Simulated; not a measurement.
Rows from a G0W0 calculation on GaS (layers cut from the bulk crystal) (G0W0 on PBEsol, plane waves, PAW; PAW set soft_1; 6×6×1 mesh, 283 empty bands, screening to 50 eV, PAW set soft_1 files), in eV. Spin-orbit coupling is left out.

```tsv
row	Σx	Σc	Vxc	Z
A	-9.50	-3.54	-14.18	0.78
B	-8.49	-3.14	-12.37	0.79
C	-16.85	1.99	-14.24	0.76
D	-16.68	1.71	-14.37	0.77
E	-9.01	-3.75	-13.90	0.78
F	-9.22	-3.33	-13.66	0.79
```

Which rows are filled states and which are empty ones, and how can one tell?

Filled: C and D. Empty: A, B, E and F. The sign of Σc tells: for a filled state bare exchange, which holds its interaction with itself, lies below Vxc (Σx − Vxc is -2.3 eV or lower here) and screening gives part back as a positive Σc. For an empty state Σx lies above Vxc (+3.9 eV or more) and the Coulomb hole leaves Σc negative.

The run (G0W0, PBEsol, GaS, 4 atoms, k-mesh 6×6×1, cutoff 420 eV, 283 empty bands, screening cutoff 50 eV, contour deformation) took 69 s on 4 threads of Arm Neoverse V2, shared host.

[Paths, hosts, dates, memory and timing lines, banners, echoed tables and standing remarks are left out of the program output.]

[Logs are printed without paths, hosts, clocks, repeated set-up lines and the standing remarks that a program may print on its own settings, such as how far it seeks lower states.]

[Runs of the session that timed out or met a known fault of the program may be left out.]

[Cells called generated may have been cut or substituted from an entry of the Crystallography Open Database or the Materials Project.]

[Hosts, paths, dates, database ids (printed as entryN), source tags and the programs' standing remarks are cut or masked in the printed files.]
